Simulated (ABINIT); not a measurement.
# Ag3SI (Pm-3m): a self-consistent loop beyond G0W0, cycle by cycle, part 2 of 3

Wanted: G0W0 and self-consistent gaps of Ag3SI (Pm-3m), with the cost of the cycles.

ABINIT 10.8.3; PBEsol and many-body steps on it, plane waves. Known limits of the many-body steps: not at the basis limit; d shell near the gap, gap tends to lie low; no spin-orbit coupling; coarse k mesh.

So far. Step 5 (evGW0, cycle 1): Against G0W0 in ABINIT (2×2×2 mesh, 112 bands, screening to 106.1 eV, Godby-Needs plasmon pole), the gap moves by +0.174 eV. This first cycle still uses the starting levels; it takes the full correction, at all points of the mesh, and its linearised value is 1.376 eV. Step 6 (evGW0, cycle 2): Against the cycle before, the gap moves by −0.082 eV.

## (7) evGW0, cycle 3

Level of this step: evGW0 on PBEsol, plane waves, norm-conserving pseudopotentials (ABINIT).

Contents of run.abi:

```
acell 3*1.0 Angstrom
rprim 
  4.890000000000 0.000000000000 0.000000000000
  0.000000000000 4.890000000000 0.000000000000
  0.000000000000 0.000000000000 4.890000000000
ntypat 3
znucl 47 16 53
natom 5
typat 1 1 1 2 3
xred 
  0.500000000000 0.500000000000 0.000000000000
  0.000000000000 0.500000000000 0.500000000000
  0.500000000000 0.000000000000 0.500000000000
  0.500000000000 0.500000000000 0.500000000000
  0.000000000000 0.000000000000 0.000000000000
pp_dirpath "pseudos"
pseudos "Ag.upf, S.upf, I.upf"
ecut 37
ngkpt 2 2 2
nshiftk 1
shiftk 0 0 0
kptopt 1
chksymbreak 0
istwfk *1
occopt 1
irdwfk 1
optdriver 4
nband 112
gwcalctyp 10
ecutsigx 37
symsigma 1
nkptgw 4
kptgw 
  0.0000000000 0.0000000000 0.0000000000
  0.5000000000 0.0000000000 0.0000000000
  0.5000000000 0.5000000000 0.0000000000
  0.5000000000 0.5000000000 0.5000000000
bdgw 
  15 47
  15 47
  15 47
  15 47
ecuteps 3.9
irdscr 1
ppmodel 1
irdqps 1
indata_prefix "in"
outdata_prefix "out"
tmpdata_prefix "tmp"
```

Launch:

```console
$ OMP_NUM_THREADS=1 mpirun -n 4 abinit run.abi > log
```

Output:

```text
.Version 10.8.3 of ABINIT. v10.8.2 released Aug 2026.

 Symmetries : space group Pm -3 m (#221); Bravais cP (primitive cubic)
[... echo of the input left out ...]
== DATASET  1 ==================================================================
-   mpi_nproc: 4, omp_nthreads: 1 (-1 if OMP is not activated)

--- !DatasetInfo
iteration_state: {dtset: 1, }
dimensions: {natom: 5, nkpt: 4, mband: 112, nsppol: 1, nspinor: 1, nspden: 1, mpw: 8480, }
cutoff_energies: {ecut:  37.0, pawecutdg:  -1.0, }
[...]
.  kptgw no:  2; Maximum DeltaE = (   0.009   0.001) for band index: 14
.  kptgw no:  3; Maximum DeltaE = (  -0.001   0.000) for band index: 31
.  kptgw no:  4; Maximum DeltaE = (  -0.007  -0.000) for band index: 29

== END DATASET(S) ==============================================================
================================================================================

 -outvars: echo values of variables after computation  --------
           etotal      0.0000000000E+00
            nband         112
             nkpt           4
          spgroup         221
 [... the other variables as echoed above ...]

 Calculation completed.
```

It took 68 s on 4 MPI ranks of Arm Neoverse V2, shared host; peak memory 2.5 GiB; 4.5 min of CPU time.

This step gave:

| Quantity | Value |
| --- | --- |
| quasiparticle gap on the mesh | 1.475 eV |
| gap of the density functional on the mesh | 0.6743 eV |
| k of the valence top | 0.5, 0.5, 0 |
| k of the conduction bottom | 0, 0, 0 |
| least direct quasiparticle gap on the computed points | 1.697 eV |

Against the cycle before, the gap moves by +0.007 eV.

## (8) Screening, 2×2×2 mesh, 112 bands, screening to 106.1 eV

This step: RPA screening on PBEsol, plane waves, norm-conserving pseudopotentials.

run.abi, as its differences from that of step 7:

```diff
@@ -26,22 +26,13 @@
 irdwfk 1
-optdriver 4
+optdriver 3
 nband 112
+ecuteps 3.9
+inclvkb 2
+awtr 1
+symchi 1
 gwcalctyp 10
-ecutsigx 37
-symsigma 1
-nkptgw 4
-kptgw 
-  0.0000000000 0.0000000000 0.0000000000
-  0.5000000000 0.0000000000 0.0000000000
-  0.5000000000 0.5000000000 0.0000000000
-  0.5000000000 0.5000000000 0.5000000000
-bdgw 
-  15 47
-  15 47
-  15 47
-  15 47
-ecuteps 3.9
-irdscr 1
-ppmodel 1
-irdqps 1
+mbpt_sciss 0.958 eV
+nqptdm 1
+qptdm 
+  0 0 0
 indata_prefix "in"
```

Output:

```text
.Version 10.8.3 of ABINIT. v10.8.2 released Aug 2026.

 Symmetries : space group Pm -3 m (#221); Bravais cP (primitive cubic)
[... echo of the input left out ...]
== DATASET  1 ==================================================================
-   mpi_nproc: 4, omp_nthreads: 1 (-1 if OMP is not activated)

--- !DatasetInfo
iteration_state: {dtset: 1, }
dimensions: {natom: 5, nkpt: 4, mband: 112, nsppol: 1, nspinor: 1, nspden: 1, mpw: 8480, }
cutoff_energies: {ecut:  37.0, pawecutdg:  -1.0, }
electrons: {nelect:   7.00000000E+01, charge:   0.00000000E+00, occopt:   1.00000000E+00, tsmear:   1.00000000E-02, }

 SCREENING: Calculation of the susceptibility and dielectric matrices

 Based on a program developped by R.W. Godby, V. Olevano, G. Onida, and L. Reining.
 Incorporated in ABINIT by V. Olevano, G.-M. Rignanese, and M. Torrent.
.Using double precision arithmetic ; gwpc =  8

[... cell and pseudopotentials left out ...]
--------------------------------------------------------------------------------

 ==== K-mesh for the wavefunctions ====
 Number of points in the irreducible wedge :     4
[... list of points left out ...]
 Together with 48 symmetry operations and time-reversal symmetry
 yields     8 points in the full Brillouin Zone.

 ==== Q-mesh for the screening function ====
 Number of points in the irreducible wedge :     4
[... list of points left out ...]
 Together with 48 symmetry operations and time-reversal symmetry
 yields     8 points in the full Brillouin Zone.

 setmesh: FFT mesh size selected  =    36x   36x   36
          total number of points  =        46656

 vcoul_init : cutoff-mode = AUXILIARY_FUNCTION
 q-points for optical limit:   1
     1)      0.000010    0.000020    0.000030

 Dielectric matrix will be calculated only for some
 selected q points provided by the user through the input variables
 nqptdm and qptdm

- screening: taking advantage of time-reversal symmetry
- Maximum band index for partially occupied states nbvw = 35
- Remaining bands to be divided among processors   nbcw = 77
- Number of bands treated by each node ~19

 rdqps: reading QP wavefunctions of the previous step
        looking for file in_QPS
 file not found, 1st iteration initialized with KS eigenelements

 screening : performing a first self-consistency
 update of the energies in W by a scissor operator
 applying a scissor operator of [eV] :   0.958

 Number of electrons calculated from density =   70.0000; Expected =   70.0000
 average of density, n =  0.088710
 r_s =    1.3910
 omega_plasma =   28.7305 [eV]

 calculating chi0 at frequencies [eV] :
  1    0.000000E+00    0.000000E+00
  2    0.000000E+00    2.873049E+01

--------------------------------------------------------------------------------
  q-point number  1        q = ( 0.000000, 0.000000, 0.000000) [r.l.u.]
--------------------------------------------------------------------------------
[... chi0 elements left out ...]
 For q-point:  0.000010 0.000020 0.000030
  dielectric constant =  15.4111
  dielectric constant without local fields =  16.2968

  Average fulfillment of the sum rule on Im[epsilon] for q-point    1 :     40.94  [%]
[... wings left out ...]
== END DATASET(S) ==============================================================
================================================================================

 -outvars: echo values of variables after computation  --------
           etotal      0.0000000000E+00
            nband         112
             nkpt           4
          spgroup         221
 [... the other variables as echoed above ...]

 Calculation completed.
```

Run time: 19 s. Hardware: 4 MPI ranks; peak memory 1.3 GiB; 77 s of CPU time.

This step gave:

- ε∞ with local fields, on this mesh, along the program's q direction: 15.41
- the same without local fields: 16.30
- plasma frequency: 28.73 eV
- plane waves in the screening matrix: 257

This screening uses the functional's bands under a rigid shift, the mean opening of the cycle before.

## (9) Screening, 2×2×2 mesh, 112 bands, screening to 106.1 eV

This step: RPA screening on PBEsol from quasiparticle energies, plane waves, norm-conserving pseudopotentials.

run.abi, as its differences from that of step 8:

```diff
@@ -32,7 +32,9 @@
 symchi 1
+irdqps 1
 gwcalctyp 10
-mbpt_sciss 0.958 eV
-nqptdm 1
+nqptdm 3
 qptdm 
-  0 0 0
+  0.5000000000 0.0000000000 0.0000000000
+  0.5000000000 0.5000000000 0.0000000000
+  0.5000000000 0.5000000000 0.5000000000
 indata_prefix "in"
```

Contents of mrgscr.stdin:

```
2
merged
q0_SCR
out_SCR
1
```

Launch:

```console
$ OMP_NUM_THREADS=1 mpirun -n 4 abinit run.abi > log; mrgscr < mrgscr.stdin
```

Output:

```text
.Version 10.8.3 of ABINIT. v10.8.2 released Aug 2026.

 Symmetries : space group Pm -3 m (#221); Bravais cP (primitive cubic)
[... echo of the input left out ...]
== DATASET  1 ==================================================================
-   mpi_nproc: 4, omp_nthreads: 1 (-1 if OMP is not activated)

--- !DatasetInfo
iteration_state: {dtset: 1, }
dimensions: {natom: 5, nkpt: 4, mband: 112, nsppol: 1, nspinor: 1, nspden: 1, mpw: 8480, }
cutoff_energies: {ecut:  37.0, pawecutdg:  -1.0, }
[...]
q-point number  1        q = ( 0.500000, 0.000000, 0.000000) [r.l.u.]
--------------------------------------------------------------------------------
[... chi0 elements left out ...]
  Average fulfillment of the sum rule on Im[epsilon] for q-point    2 :     47.88  [%]

--------------------------------------------------------------------------------
  q-point number  2        q = ( 0.500000, 0.500000, 0.000000) [r.l.u.]
--------------------------------------------------------------------------------
[... chi0 elements left out ...]
  Average fulfillment of the sum rule on Im[epsilon] for q-point    3 :     45.33  [%]

 [... 1 further q-points ...]
```

Wall time 9.4 s (4 MPI ranks); peak memory 1.1 GiB.

Numbers from this step:

| Quantity | Value |
| --- | --- |
| plasma frequency | 28.73 eV |
| plane waves in the screening matrix | 257 |

This screening reads the quasiparticle levels of the cycle before.

## (10) evGW, cycle 1

This step: evGW on PBEsol, plane waves, norm-conserving pseudopotentials.

run.abi, as its differences from that of step 9:

```diff
@@ -26,12 +26,10 @@
 irdwfk 1
-optdriver 3
+optdriver 4
 nband 112
-ecuteps 3.9
-inclvkb 2
-awtr 1
-symchi 1
-irdqps 1
 gwcalctyp 10
-nqptdm 3
-qptdm 
+ecutsigx 37
+symsigma 1
+nkptgw 4
+kptgw 
+  0.0000000000 0.0000000000 0.0000000000
   0.5000000000 0.0000000000 0.0000000000
@@ -39,2 +37,11 @@
   0.5000000000 0.5000000000 0.5000000000
+bdgw 
+  15 47
+  15 47
+  15 47
+  15 47
+ecuteps 3.9
+irdscr 1
+ppmodel 1
+irdqps 1
 indata_prefix "in"
```

Launch:

```console
$ OMP_NUM_THREADS=1 mpirun -n 4 abinit run.abi > log
```

Output:

```text
.Version 10.8.3 of ABINIT. v10.8.2 released Aug 2026.

 Symmetries : space group Pm -3 m (#221); Bravais cP (primitive cubic)
[... echo of the input left out ...]
== DATASET  1 ==================================================================
-   mpi_nproc: 4, omp_nthreads: 1 (-1 if OMP is not activated)

--- !DatasetInfo
iteration_state: {dtset: 1, }
dimensions: {natom: 5, nkpt: 4, mband: 112, nsppol: 1, nspinor: 1, nspden: 1, mpw: 8480, }
cutoff_energies: {ecut:  37.0, pawecutdg:  -1.0, }
[...]
.  kptgw no:  2; Maximum DeltaE = (   0.092  -0.000) for band index: 13
.  kptgw no:  3; Maximum DeltaE = (  -0.088   0.000) for band index:  1
.  kptgw no:  4; Maximum DeltaE = (  -0.070  -0.000) for band index:  1

== END DATASET(S) ==============================================================
================================================================================

 -outvars: echo values of variables after computation  --------
           etotal      0.0000000000E+00
            nband         112
             nkpt           4
          spgroup         221
 [... the other variables as echoed above ...]

 Calculation completed.
```

The job ended after 67 s (4 MPI ranks; peak memory 2.5 GiB; 4.5 min of CPU time).

This step gave:

```
quasiparticle gap on the mesh                         : 1.617 eV
gap of the density functional on the mesh             : 0.6743 eV
k of the valence top                                  : 0.5, 0.5, 0
k of the conduction bottom                            : 0, 0, 0
least direct quasiparticle gap on the computed points : 1.856 eV
```

Against G0W0 in ABINIT (2×2×2 mesh, 112 bands, screening to 106.1 eV, Godby-Needs plasmon pole), the gap moves by +0.241 eV.

## (11) Screening, 2×2×2 mesh, 112 bands, screening to 106.1 eV

This step: RPA screening on PBEsol, plane waves, norm-conserving pseudopotentials.

run.abi, as its differences from that of step 10:

```diff
@@ -26,22 +26,13 @@
 irdwfk 1
-optdriver 4
+optdriver 3
 nband 112
+ecuteps 3.9
+inclvkb 2
+awtr 1
+symchi 1
 gwcalctyp 10
-ecutsigx 37
-symsigma 1
-nkptgw 4
-kptgw 
-  0.0000000000 0.0000000000 0.0000000000
-  0.5000000000 0.0000000000 0.0000000000
-  0.5000000000 0.5000000000 0.0000000000
-  0.5000000000 0.5000000000 0.5000000000
-bdgw 
-  15 47
-  15 47
-  15 47
-  15 47
-ecuteps 3.9
-irdscr 1
-ppmodel 1
-irdqps 1
+mbpt_sciss 1.133 eV
+nqptdm 1
+qptdm 
+  0 0 0
 indata_prefix "in"
```

Output:

```text
.Version 10.8.3 of ABINIT. v10.8.2 released Aug 2026.

 Symmetries : space group Pm -3 m (#221); Bravais cP (primitive cubic)
[... echo of the input left out ...]
== DATASET  1 ==================================================================
-   mpi_nproc: 4, omp_nthreads: 1 (-1 if OMP is not activated)

--- !DatasetInfo
iteration_state: {dtset: 1, }
dimensions: {natom: 5, nkpt: 4, mband: 112, nsppol: 1, nspinor: 1, nspden: 1, mpw: 8480, }
cutoff_energies: {ecut:  37.0, pawecutdg:  -1.0, }
[...]
[... chi0 elements left out ...]
 For q-point:  0.000010 0.000020 0.000030
  dielectric constant =  14.6655
  dielectric constant without local fields =  15.4925

  Average fulfillment of the sum rule on Im[epsilon] for q-point    1 :     41.25  [%]
[... wings left out ...]
== END DATASET(S) ==============================================================
================================================================================

 -outvars: echo values of variables after computation  --------
           etotal      0.0000000000E+00
            nband         112
             nkpt           4
          spgroup         221
 [... the other variables as echoed above ...]

 Calculation completed.
```

The job ended after 21 s (4 MPI ranks; peak memory 1.3 GiB).

Numbers from this step:

```
ε∞ with local fields, on this mesh, along the program's q direction : 14.67
the same without local fields                                       : 15.49
plasma frequency                                                    : 28.73 eV
plane waves in the screening matrix                                 : 257
```

This screening uses the functional's bands under a rigid shift, the mean opening of the cycle before.

## (12) Screening, 2×2×2 mesh, 112 bands, screening to 106.1 eV

This step: RPA screening on PBEsol from quasiparticle energies, plane waves, norm-conserving pseudopotentials.

run.abi, as its differences from that of step 11:

```diff
@@ -32,7 +32,9 @@
 symchi 1
+irdqps 1
 gwcalctyp 10
-mbpt_sciss 1.133 eV
-nqptdm 1
+nqptdm 3
 qptdm 
-  0 0 0
+  0.5000000000 0.0000000000 0.0000000000
+  0.5000000000 0.5000000000 0.0000000000
+  0.5000000000 0.5000000000 0.5000000000
 indata_prefix "in"
```

mrgscr.stdin is that of step 9.

Launch:

```console
$ OMP_NUM_THREADS=1 mpirun -n 4 abinit run.abi > log; mrgscr < mrgscr.stdin
```

Output:

```text
.Version 10.8.3 of ABINIT. v10.8.2 released Aug 2026.

 Symmetries : space group Pm -3 m (#221); Bravais cP (primitive cubic)
[... echo of the input left out ...]
== DATASET  1 ==================================================================
-   mpi_nproc: 4, omp_nthreads: 1 (-1 if OMP is not activated)

--- !DatasetInfo
iteration_state: {dtset: 1, }
dimensions: {natom: 5, nkpt: 4, mband: 112, nsppol: 1, nspinor: 1, nspden: 1, mpw: 8480, }
cutoff_energies: {ecut:  37.0, pawecutdg:  -1.0, }
[...]
q-point number  1        q = ( 0.500000, 0.000000, 0.000000) [r.l.u.]
--------------------------------------------------------------------------------
[... chi0 elements left out ...]
  Average fulfillment of the sum rule on Im[epsilon] for q-point    2 :     48.43  [%]

--------------------------------------------------------------------------------
  q-point number  2        q = ( 0.500000, 0.500000, 0.000000) [r.l.u.]
--------------------------------------------------------------------------------
[... chi0 elements left out ...]
  Average fulfillment of the sum rule on Im[epsilon] for q-point    3 :     45.78  [%]

 [... 1 further q-points ...]
```

Run time: 9.9 s. Hardware: 4 MPI ranks; peak memory 1.1 GiB.

Numbers from this step:

```
plasma frequency                    : 28.73 eV
plane waves in the screening matrix : 257
```

This screening reads the quasiparticle levels of the cycle before.

## (13) evGW, cycle 2

This step: evGW on PBEsol, plane waves, norm-conserving pseudopotentials.

run.abi, as its differences from that of step 12:

```diff
@@ -26,12 +26,10 @@
 irdwfk 1
-optdriver 3
+optdriver 4
 nband 112
-ecuteps 3.9
-inclvkb 2
-awtr 1
-symchi 1
-irdqps 1
 gwcalctyp 10
-nqptdm 3
-qptdm 
+ecutsigx 37
+symsigma 1
+nkptgw 4
+kptgw 
+  0.0000000000 0.0000000000 0.0000000000
   0.5000000000 0.0000000000 0.0000000000
@@ -39,2 +37,11 @@
   0.5000000000 0.5000000000 0.5000000000
+bdgw 
+  15 47
+  15 47
+  15 47
+  15 47
+ecuteps 3.9
+irdscr 1
+ppmodel 1
+irdqps 1
 indata_prefix "in"
```

Launch:

```console
$ OMP_NUM_THREADS=1 mpirun -n 4 abinit run.abi > log
```

Output:

```text
.Version 10.8.3 of ABINIT. v10.8.2 released Aug 2026.

 Symmetries : space group Pm -3 m (#221); Bravais cP (primitive cubic)
[... echo of the input left out ...]
== DATASET  1 ==================================================================
-   mpi_nproc: 4, omp_nthreads: 1 (-1 if OMP is not activated)

--- !DatasetInfo
iteration_state: {dtset: 1, }
dimensions: {natom: 5, nkpt: 4, mband: 112, nsppol: 1, nspinor: 1, nspden: 1, mpw: 8480, }
cutoff_energies: {ecut:  37.0, pawecutdg:  -1.0, }
[...]
.  kptgw no:  2; Maximum DeltaE = (   0.011  -0.000) for band index: 11
.  kptgw no:  3; Maximum DeltaE = (   0.022  -0.007) for band index: 12
.  kptgw no:  4; Maximum DeltaE = (   0.007  -0.000) for band index:  4

== END DATASET(S) ==============================================================
================================================================================

 -outvars: echo values of variables after computation  --------
           etotal      0.0000000000E+00
            nband         112
             nkpt           4
          spgroup         221
 [... the other variables as echoed above ...]

 Calculation completed.
```

Wall time 69 s (4 MPI ranks); peak memory 2.5 GiB; 4.6 min of CPU time.

This step gave:

* quasiparticle gap on the mesh: 1.633 eV
* gap of the density functional on the mesh: 0.6743 eV
* k of the valence top: 0.5, 0.5, 0
* k of the conduction bottom: 0, 0, 0
* least direct quasiparticle gap on the computed points: 1.877 eV

Against the cycle before, the gap moves by +0.016 eV.

## (14) Screening, 2×2×2 mesh, 112 bands, screening to 106.1 eV

This step: RPA screening on PBEsol, plane waves, norm-conserving pseudopotentials.

run.abi, as its differences from that of step 13:

```diff
@@ -26,22 +26,13 @@
 irdwfk 1
-optdriver 4
+optdriver 3
 nband 112
+ecuteps 3.9
+inclvkb 2
+awtr 1
+symchi 1
 gwcalctyp 10
-ecutsigx 37
-symsigma 1
-nkptgw 4
-kptgw 
-  0.0000000000 0.0000000000 0.0000000000
-  0.5000000000 0.0000000000 0.0000000000
-  0.5000000000 0.5000000000 0.0000000000
-  0.5000000000 0.5000000000 0.5000000000
-bdgw 
-  15 47
-  15 47
-  15 47
-  15 47
-ecuteps 3.9
-irdscr 1
-ppmodel 1
-irdqps 1
+mbpt_sciss 1.156 eV
+nqptdm 1
+qptdm 
+  0 0 0
 indata_prefix "in"
```

Output:

```text
.Version 10.8.3 of ABINIT. v10.8.2 released Aug 2026.

 Symmetries : space group Pm -3 m (#221); Bravais cP (primitive cubic)
[... echo of the input left out ...]
== DATASET  1 ==================================================================
-   mpi_nproc: 4, omp_nthreads: 1 (-1 if OMP is not activated)

--- !DatasetInfo
iteration_state: {dtset: 1, }
dimensions: {natom: 5, nkpt: 4, mband: 112, nsppol: 1, nspinor: 1, nspden: 1, mpw: 8480, }
cutoff_energies: {ecut:  37.0, pawecutdg:  -1.0, }
[...]
[... chi0 elements left out ...]
 For q-point:  0.000010 0.000020 0.000030
  dielectric constant =  14.5742
  dielectric constant without local fields =  15.3942

  Average fulfillment of the sum rule on Im[epsilon] for q-point    1 :     41.29  [%]
[... wings left out ...]
== END DATASET(S) ==============================================================
================================================================================

 -outvars: echo values of variables after computation  --------
           etotal      0.0000000000E+00
            nband         112
             nkpt           4
          spgroup         221
 [... the other variables as echoed above ...]

 Calculation completed.
```

The job ended after 20 s (4 MPI ranks; peak memory 1.3 GiB; 80 s of CPU time).

This step gave:

```yaml
eps_infinity_with_local_fields_on_this_mesh_along_the_program_s_q_direction: 14.57
the_same_without_local_fields: 15.39
plasma_frequency: 28.73 eV
plane_waves_in_the_screening_matrix: 257
```

This screening uses the functional's bands under a rigid shift, the mean opening of the cycle before.

[end of part 2 of 3]

[Paths, hosts, dates, memory and timing lines, banners, echoed tables and standing remarks are left out of the program output.]

[Logs are printed without paths, hosts, clocks, repeated set-up lines and the standing remarks that a program may print on its own settings, such as how far it seeks lower states.]

[Runs of the session that timed out or met a known fault of the program may be left out.]

[Hosts, paths, dates, database ids (printed as entryN), source tags and the programs' standing remarks are cut or masked in the printed files.]

[G0W0 gaps are taken among the corrected bands and points alone; a level outside them can change the order at an edge.]

[Where the unnamed code stands beside ABINIT at settings called matched, ABINIT's density can come from a denser mesh and the files from another edition; pairs whose starting gaps differed by over 0.03 eV were left out, so agreement reads better than it is.]
